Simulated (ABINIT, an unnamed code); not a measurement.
# Converging GW for CaCd2P2 (P-3m1) in ABINIT

What does each rung of G0W0 on CaCd2P2 (P-3m1) cost, and what does it buy?

Main program and level: ABINIT 10.8.3; LDA and many-body steps on it, plane waves.

**1. The starting structure**

Symmetry: P-3m1, No. 164, trigonal system. The conventional cell has a = 4.277 Å, b = 4.277 Å, c = 7.031 Å, α = 90.00°, β = 90.00°, γ = 120.00°. Nearest to Ca lie 6 P at 2.99 Å. Nearest to Cd lie 4 P at 2.62 to 2.79 Å. Nearest to P lie 4 Cd at 2.62 to 2.79 Å and 3 Ca at 2.99 Å. Farther neighbours are not listed.

The cell and positions come from the Crystallography Open Database and are kept as given unless a step says otherwise.

**2. Empty states on the mesh, 3×3×2 mesh, 398 bands**

This step: ABINIT 10.8.3; DFT, LDA, plane waves, norm-conserving pseudopotentials.

The sums over transitions need many empty states on a uniform mesh; this step solves for them.

run.abi reads:

```
acell 3*1.0 Angstrom
rprim 
  4.277000000008 -0.000000000002 0.000000000000
  -2.138500000002 3.703990651994 0.000000000000
  0.000000000000 0.000000000000 7.031000000000
ntypat 3
znucl 20 48 15
natom 5
typat 1 2 2 3 3
xred 
  0.000000000000 0.000000000000 0.000000000000
  0.333333333333 0.666666666667 0.636900000000
  0.666666666667 0.333333333333 0.363100000000
  0.333333333333 0.666666666667 0.240500000000
  0.666666666667 0.333333333333 0.759500000000
pp_dirpath "pseudos"
pseudos "Ca.upf, Cd.upf, P.upf"
ecut 47
ngkpt 3 3 2
nshiftk 1
shiftk 0 0 0
kptopt 1
chksymbreak 0
iscf -2
irdden 1
istwfk *1
nband 398
nbdbuf 36
tolwfr 1e-09
nstep 60
prtvol 0
indata_prefix "in"
outdata_prefix "out"
tmpdata_prefix "tmp"
```

Command:

```console
$ OMP_NUM_THREADS=1 mpirun -n 8 abinit run.abi > log
```

Numbers of over 12 decimals in the logs are rounded to 6 here.

What it wrote:

```text
.Version 10.8.3 of ABINIT. v10.8.2 released Aug 2026.

 Symmetries : space group P-3 m 1 (#164); Bravais hP (primitive hexag.)
[... echo of the input left out ...]
== DATASET  1 ==================================================================
-   mpi_nproc: 8, omp_nthreads: 1 (-1 if OMP is not activated)
-    --> not optimal distribution: autoparal keyword recommended in input file <--

--- !DatasetInfo
iteration_state: {dtset: 1, }
dimensions: {natom: 5, nkpt: 6, mband: 398, nsppol: 1, nspinor: 1, nspden: 1, mpw: 11634, }
cutoff_energies: {ecut:  47.0, pawecutdg:  -1.0, }
[...]
4.39512    4.39519    4.39519    4.41165    4.42207    4.42900    4.42900    4.45349
   4.45349    4.48501    4.48701    4.49420    4.49424    4.50401    4.50414    4.51540
   4.52419    4.54705    4.54735    4.54763    4.55384    4.56275
 prteigrs : prtvol=0 or 1, do not print more k-points.

== END DATASET(S) ==============================================================
================================================================================

 -outvars: echo values of variables after computation  --------
            nband         398
             nkpt           6
          spgroup         164
 [... the other variables as echoed above ...]

 Calculation completed.
```

It took 6.5 min on 8 MPI ranks of Arm Neoverse V2, shared host; peak memory 1.2 GiB.

Numbers from this step:

```yaml
gap: 0.6846 eV
k_of_the_valence_top: 0, 0, 0
k_of_the_conduction_bottom: 0, 0, 0
least_direct_gap: 0.6846 eV
k_points_computed: 6
lowest_point_of_the_top_converged_band_above_the_valence_top: 107.6423 eV
```

On this mesh the gap is 0.685 eV.

The density comes from a self-consistent run that is not shown.

**3. Screening, 3×3×2 mesh, 71 bands, screening to 76.2 eV**

The RPA dielectric matrix is built and inverted for each q.

This step: RPA screening on LDA, plane waves, norm-conserving pseudopotentials.

run.abi, as its differences from that of step 2:

```diff
@@ -23,10 +23,11 @@
 chksymbreak 0
-iscf -2
-irdden 1
 istwfk *1
-nband 398
-nbdbuf 36
-tolwfr 1e-09
-nstep 60
-prtvol 0
+occopt 1
+irdwfk 1
+optdriver 3
+nband 71
+ecuteps 2.8
+inclvkb 2
+awtr 1
+symchi 1
 indata_prefix "in"
```

What it wrote:

```text
.Version 10.8.3 of ABINIT. v10.8.2 released Aug 2026.

 Symmetries : space group P-3 m 1 (#164); Bravais hP (primitive hexag.)
[... echo of the input left out ...]
== DATASET  1 ==================================================================
-   mpi_nproc: 8, omp_nthreads: 1 (-1 if OMP is not activated)

--- !DatasetInfo
iteration_state: {dtset: 1, }
dimensions: {natom: 5, nkpt: 6, mband: 71, nsppol: 1, nspinor: 1, nspden: 1, mpw: 11634, }
cutoff_energies: {ecut:  47.0, pawecutdg:  -1.0, }
electrons: {nelect:   6.00000000E+01, charge:   0.00000000E+00, occopt:   1.00000000E+00, tsmear:   1.00000000E-02, }

 SCREENING: Calculation of the susceptibility and dielectric matrices

 Based on a program developped by R.W. Godby, V. Olevano, G. Onida, and L. Reining.
 Incorporated in ABINIT by V. Olevano, G.-M. Rignanese, and M. Torrent.
.Using double precision arithmetic ; gwpc =  8

[... cell and pseudopotentials left out ...]
--------------------------------------------------------------------------------

 ==== K-mesh for the wavefunctions ====
 Number of points in the irreducible wedge :     6
[... list of points left out ...]
 Together with 12 symmetry operations and time-reversal symmetry
 yields    18 points in the full Brillouin Zone.

 ==== Q-mesh for the screening function ====
 Number of points in the irreducible wedge :     6
[... list of points left out ...]
 Together with 12 symmetry operations and time-reversal symmetry
 yields    18 points in the full Brillouin Zone.

 setmesh: FFT mesh size selected  =    27x   27x   54
          total number of points  =        39366

 vcoul_init : cutoff-mode = AUXILIARY_FUNCTION
 q-points for optical limit:   1
     1)      0.000010    0.000020    0.000030

- screening: taking advantage of time-reversal symmetry
- Maximum band index for partially occupied states nbvw = 30
- Remaining bands to be divided among processors   nbcw = 41
- Number of bands treated by each node ~5

 Number of electrons calculated from density =   60.0000; Expected =   60.0000
 average of density, n =  0.079823
 r_s =    1.4408
 omega_plasma =   27.2533 [eV]

 calculating chi0 at frequencies [eV] :
  1    0.000000E+00    0.000000E+00
  2    0.000000E+00    2.725334E+01

--------------------------------------------------------------------------------
  q-point number  1        q = ( 0.000000, 0.000000, 0.000000) [r.l.u.]
--------------------------------------------------------------------------------
[... chi0 elements left out ...]
 For q-point:  0.000010 0.000020 0.000030
  dielectric constant =  50.1912
  dielectric constant without local fields =  54.2405

  Average fulfillment of the sum rule on Im[epsilon] for q-point    1 :     29.98  [%]
[... wings left out ...]
  q-point number  2        q = ( 0.333333, 0.000000, 0.000000) [r.l.u.]
--------------------------------------------------------------------------------
[... chi0 elements left out ...]
  Average fulfillment of the sum rule on Im[epsilon] for q-point    2 :     34.69  [%]

 [... 4 further q-points ...]
```

Wall time 17 s (8 MPI ranks); peak memory 2.2 GiB.

Numbers from this step:

```
ε∞ with local fields, on this mesh, along the program's q direction : 50.19
the same without local fields                                       : 54.24
plasma frequency                                                    : 27.25 eV
plane waves in the screening matrix                                 : 149
```

Local fields lower ε∞ by 7 %. On a Γ-centred mesh this coarse the value itself is usually too large, while a short band sum pulls it down.

**4. 71 bands, 76.2 eV**

The self-energy is evaluated for the states that the input lists, and the levels follow from it, in one-shot runs by the linearised quasiparticle equation.

This step: G0W0 on LDA, plane waves, norm-conserving pseudopotentials.

run.abi, as its differences from that of step 3:

```diff
@@ -26,8 +26,15 @@
 irdwfk 1
-optdriver 3
+optdriver 4
 nband 71
+gwcalctyp 0
+ecutsigx 47
+symsigma 1
+nkptgw 1
+kptgw 
+  0.0000000000 0.0000000000 0.0000000000
+bdgw 
+  29 32
 ecuteps 2.8
-inclvkb 2
-awtr 1
-symchi 1
+irdscr 1
+ppmodel 1
 indata_prefix "in"
```

What it wrote:

```text
.Version 10.8.3 of ABINIT. v10.8.2 released Aug 2026.

 Symmetries : space group P-3 m 1 (#164); Bravais hP (primitive hexag.)
[... echo of the input left out ...]
== DATASET  1 ==================================================================
-   mpi_nproc: 8, omp_nthreads: 1 (-1 if OMP is not activated)

--- !DatasetInfo
iteration_state: {dtset: 1, }
dimensions: {natom: 5, nkpt: 6, mband: 71, nsppol: 1, nspinor: 1, nspden: 1, mpw: 11634, }
cutoff_energies: {ecut:  47.0, pawecutdg:  -1.0, }
electrons: {nelect:   6.00000000E+01, charge:   0.00000000E+00, occopt:   1.00000000E+00, tsmear:   1.00000000E-02, }

 SIGMA: Calculation of the GW corrections

 Based on a program developped by R.W. Godby, V. Olevano, G. Onida, and L. Reining.
 Incorporated in ABINIT by V. Olevano, G.-M. Rignanese, and M. Torrent.
.Using double precision arithmetic ; gwpc =  8

[... cell and pseudopotentials left out ...]
--------------------------------------------------------------------------------

 ==== K-mesh for the wavefunctions ====
 Number of points in the irreducible wedge :     6
[... list of points left out ...]
 Together with 12 symmetry operations and time-reversal symmetry
 yields    18 points in the full Brillouin Zone.

 ==== Q-mesh for screening function ====
 Number of points in the irreducible wedge :     6
[... list of points left out ...]
 Together with 12 symmetry operations and time-reversal symmetry
 yields    18 points in the full Brillouin Zone.

 vcoul_init : cutoff-mode = AUXILIARY_FUNCTION
 q-points for optical limit:   1
     1)      0.000010    0.000020    0.000030
 setmesh: FFT mesh size selected  =    45x   45x   81
          total number of points  =       164025

 Number of electrons calculated from density =   60.0000; Expected =   60.0000
 average of density, n =  0.079823
 r_s =    1.4408
 omega_plasma =   27.2533 [eV]

 === KS Band Gaps ===
  >>>> For spin  1
   Minimum direct gap =   0.6845 [eV], located at k-point      :   0.0000  0.0000  0.0000
   Fundamental gap    =   0.6845 [eV], Top of valence bands at :   0.0000  0.0000  0.0000
                                       Bottom of conduction at :   0.0000  0.0000  0.0000
 SIGMA fundamental parameters:
 PLASMON POLE MODEL  1
 number of plane-waves for SigmaX                11585
 number of plane-waves for SigmaC and W            149
 number of plane-waves for wavefunctions         11585
 number of bands                                    71
 number of independent spin polarizations            1
 number of spinorial components                      1
 number of k-points in IBZ                           6
 number of q-points in IBZ                           6
 number of symmetry operations                      12
 number of k-points in BZ                           18
 number of q-points in BZ                           18
 number of frequencies for dSigma/dE                 9
 frequency step for dSigma/dE [eV]                0.25
 number of omega for Sigma on real axis              0
 max omega for Sigma on real axis  [eV]           0.00
 zcut for avoiding poles [eV]                     0.10

 EPSILON^-1 parameters (SCR file):
 dimension of the eps^-1 matrix on file            149
 dimension of the eps^-1 matrix used               149
 number of plane-waves for wavefunctions         11585
 number of bands                                    71
 number of q-points in IBZ                           6
 number of frequencies                               2
 number of real frequencies                          1
 number of imag frequencies                          1

 matrix elements of self-energy operator (all in [eV])

 Perturbative Calculation

--- !SelfEnergy_ee
iteration_state: {dtset: 1, }
kpoint     : [   0.000,    0.000,    0.000, ]
spin       : 1
KS_gap     :    0.685
QP_gap     :    1.447
Delta_QP_KS:    0.763
data: !SigmaeeData |
     Band     E0 <VxcDFT>   SigX SigC(E0)      Z dSigC/dE  Sig(E)    E-E0       E
       29   6.895 -13.235 -15.046   2.094   0.780  -0.282 -13.014   0.221   7.116
       30   6.895 -13.235 -15.046   2.094   0.780  -0.282 -13.014   0.221   7.116
       31   7.580 -11.052  -6.623  -3.190   0.795  -0.258 -10.068   0.984   8.564
       32   7.875 -12.604  -8.191  -2.930   0.796  -0.256 -11.423   1.181   9.057

== END DATASET(S) ==============================================================
================================================================================

 -outvars: echo values of variables after computation  --------
           etotal      0.0000000000E+00
            nband          71
             nkpt           6
          spgroup         164
 [... the other variables as echoed above ...]

 Calculation completed.
```

It took 4.1 s on 8 MPI ranks; peak memory 0.72 GiB; 32 s of CPU time.

This step gave:

```
G0W0 gap on the points computed              : 1.448 eV
starting gap on the mesh                     : 0.6846 eV
k of the valence top                         : 0, 0, 0
k of the conduction bottom                   : 0, 0, 0
Z at the valence top                         : 0.78
Z at the conduction bottom                   : 0.795
least direct G0W0 gap on the computed points : 1.448 eV
```

The gap on the mesh goes from 0.68 eV to 1.45 eV, a correction of +0.76 eV.

**5. Screening, 3×3×2 mesh, 165 bands, screening to 141.5 eV**

This step: RPA screening on LDA, plane waves, norm-conserving pseudopotentials.

run.abi, as its differences from that of step 4:

```diff
@@ -26,15 +26,8 @@
 irdwfk 1
-optdriver 4
-nband 71
-gwcalctyp 0
-ecutsigx 47
-symsigma 1
-nkptgw 1
-kptgw 
-  0.0000000000 0.0000000000 0.0000000000
-bdgw 
-  29 32
-ecuteps 2.8
-irdscr 1
-ppmodel 1
+optdriver 3
+nband 165
+ecuteps 5.2
+inclvkb 2
+awtr 1
+symchi 1
 indata_prefix "in"
```

What it wrote:

```text
.Version 10.8.3 of ABINIT. v10.8.2 released Aug 2026.

 Symmetries : space group P-3 m 1 (#164); Bravais hP (primitive hexag.)
[... echo of the input left out ...]
== DATASET  1 ==================================================================
-   mpi_nproc: 8, omp_nthreads: 1 (-1 if OMP is not activated)

--- !DatasetInfo
iteration_state: {dtset: 1, }
dimensions: {natom: 5, nkpt: 6, mband: 165, nsppol: 1, nspinor: 1, nspden: 1, mpw: 11634, }
cutoff_energies: {ecut:  47.0, pawecutdg:  -1.0, }
electrons: {nelect:   6.00000000E+01, charge:   0.00000000E+00, occopt:   1.00000000E+00, tsmear:   1.00000000E-02, }

 SCREENING: Calculation of the susceptibility and dielectric matrices

 Based on a program developped by R.W. Godby, V. Olevano, G. Onida, and L. Reining.
 Incorporated in ABINIT by V. Olevano, G.-M. Rignanese, and M. Torrent.
.Using double precision arithmetic ; gwpc =  8

[... cell and pseudopotentials left out ...]
--------------------------------------------------------------------------------

 ==== K-mesh for the wavefunctions ====
 Number of points in the irreducible wedge :     6
[... list of points left out ...]
 Together with 12 symmetry operations and time-reversal symmetry
 yields    18 points in the full Brillouin Zone.

 ==== Q-mesh for the screening function ====
 Number of points in the irreducible wedge :     6
[... list of points left out ...]
 Together with 12 symmetry operations and time-reversal symmetry
 yields    18 points in the full Brillouin Zone.

 setmesh: FFT mesh size selected  =    30x   30x   60
          total number of points  =        54000

 vcoul_init : cutoff-mode = AUXILIARY_FUNCTION
 q-points for optical limit:   1
     1)      0.000010    0.000020    0.000030

- screening: taking advantage of time-reversal symmetry
- Maximum band index for partially occupied states nbvw = 30
- Remaining bands to be divided among processors   nbcw = 135
- Number of bands treated by each node ~16

 Number of electrons calculated from density =   60.0000; Expected =   60.0000
 average of density, n =  0.079823
 r_s =    1.4408
 omega_plasma =   27.2533 [eV]

 calculating chi0 at frequencies [eV] :
  1    0.000000E+00    0.000000E+00
  2    0.000000E+00    2.725334E+01

--------------------------------------------------------------------------------
  q-point number  1        q = ( 0.000000, 0.000000, 0.000000) [r.l.u.]
--------------------------------------------------------------------------------
[... chi0 elements left out ...]
 For q-point:  0.000010 0.000020 0.000030
  dielectric constant =  50.4308
  dielectric constant without local fields =  54.3437

  Average fulfillment of the sum rule on Im[epsilon] for q-point    1 :     56.89  [%]
[... wings left out ...]
  q-point number  2        q = ( 0.333333, 0.000000, 0.000000) [r.l.u.]
--------------------------------------------------------------------------------
[... chi0 elements left out ...]
  Average fulfillment of the sum rule on Im[epsilon] for q-point    2 :     61.16  [%]

 [... 4 further q-points ...]
```

The job ended after 58 s (8 MPI ranks; peak memory 3.4 GiB; 7.8 min of CPU time).

This step gave:

```yaml
eps_infinity_with_local_fields_on_this_mesh_along_the_program_s_q_direction: 50.43
the_same_without_local_fields: 54.34
plasma_frequency: 27.25 eV
plane_waves_in_the_screening_matrix: 391
```

(Part 1 of 2 ends here.)

[Paths, hosts, dates, memory and timing lines, banners, echoed tables and standing remarks are left out of the program output.]

[Logs are printed without paths, hosts, clocks, repeated set-up lines and the standing remarks that a program may print on its own settings, such as how far it seeks lower states.]

[Runs of the session that timed out or met a known fault of the program may be left out.]

[Hosts, paths, dates, database ids (printed as entryN), source tags and the programs' standing remarks are cut or masked in the printed files.]

[G0W0 gaps are taken among the corrected bands and points alone; a level outside them can change the order at an edge.]

[Where the unnamed code stands beside ABINIT at settings called matched, ABINIT's density can come from a denser mesh and the files from another edition; pairs whose starting gaps differed by over 0.03 eV were left out, so agreement reads better than it is.]
